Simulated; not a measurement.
# Calculated records

### Electron–phonon scattering in NiTe2 (P-3m1)

Symmetry: P-3m1, No. 164, trigonal system. Conventional cell: a = 3.836 Å, b = 3.836 Å, c = 5.134 Å, α = 90.00°, β = 90.00°, γ = 120.00°. Nearest to Ni lie 6 Te at 2.56 Å. Nearest to Te lie 3 Ni at 2.56 Å. Farther neighbours and most contacts between anions are not listed.

```xyz
3
Lattice="3.8359 0.0000 0.0000 -1.9179 3.3220 0.0000 0.0000 0.0000 5.1338" Properties=species:S:1:pos:R:3 pbc="T T T"
Ni    0.0000    0.0000    0.0000
Te    0.0000    2.2146    1.2908
Te    1.9179    1.1073    3.8430
```

| Item | Value |
| --- | --- |
| method | DFT PBEsol, scalar-relativistic, plane waves, PAW; PAW set soft_1 |
| program | unnamed code |
| settings of one run | cutoff 420 eV, 6×6×4 k-mesh, Methfessel-Paxton occupations, smearing width 0.2 eV, 12×12×8 scattering mesh, 3×3×2 q-mesh, PAW set soft 1 |
| cost | 8 runs, 23 min in all on 4 threads of Intel Xeon Platinum 8488C (Sapphire Rapids), shared host (the runs of this entry) |
| notes | This run has no spin polarisation, although Ni can carry a moment. The program’s warnings: eigensolver not converged and phonon interpolation lacks quadrupole term. The resistivity is not converged: the component that moves most changes by 32 % between the two finest meshes at 300 K. In the run quoted no mode is imaginary at the wavevectors of the 3×3×2 mesh; wavevectors off that mesh are interpolated. Only scattering by harmonic phonons counts; impurities, grain boundaries and thermal expansion are left out. |
| run | PBEsol, q 3×3×2, k 6×6×4, scattering 12×12×8 |
| coupling constant λ | 0.449 |
| log mean phonon energy ħω_log | 11.3 meV |
| states at the Fermi level | 0.808 states/eV/spin/cell |
| resistivity at 300 K | 17.9, 17.9, 17.6 μΩ cm (xx, yy, zz) |
| Drude plasma energy | 5.40, 5.40, 5.50 eV (xx, yy, zz) |
| resistivity times mean free path | 12.6, 12.6, 11.4 × 10⁻¹⁶ Ω m² (xx, yy, zz) |
| Hall coefficient at 300 K | -3.7, -3.7, -0.93 (field along x, y, z) × 10⁻¹¹ m³/C |
| change between its two finest scattering meshes | λ 18 %, resistivity at 300 K 32 % |
| time of that run | 7.6 min |

On the last rung that gave a resistivity at the base settings (q 3×3×2, k 6×6×4, scattering 12×12×8), NiTe2 (P-3m1) has λ = 0.45 and a phonon-limited resistivity of 17.8 μΩ cm at 300 K. The Sommerfeld coefficient follows from γ = (π²/3) k_B² N(E_F)(1 + λ) with both spins counted, 5.52 with the factor and 3.81 without (mJ/(mol K²), run with q 3×3×2, k 6×6×4, scattering 12×12×8).

[Logs are printed without paths, hosts, clocks, repeated set-up lines and the standing remarks that a program may print on its own settings, such as how far it seeks lower states.]

[Hosts, paths, dates, database ids (printed as entryN), source tags and the programs' standing remarks are cut or masked in the printed files.]
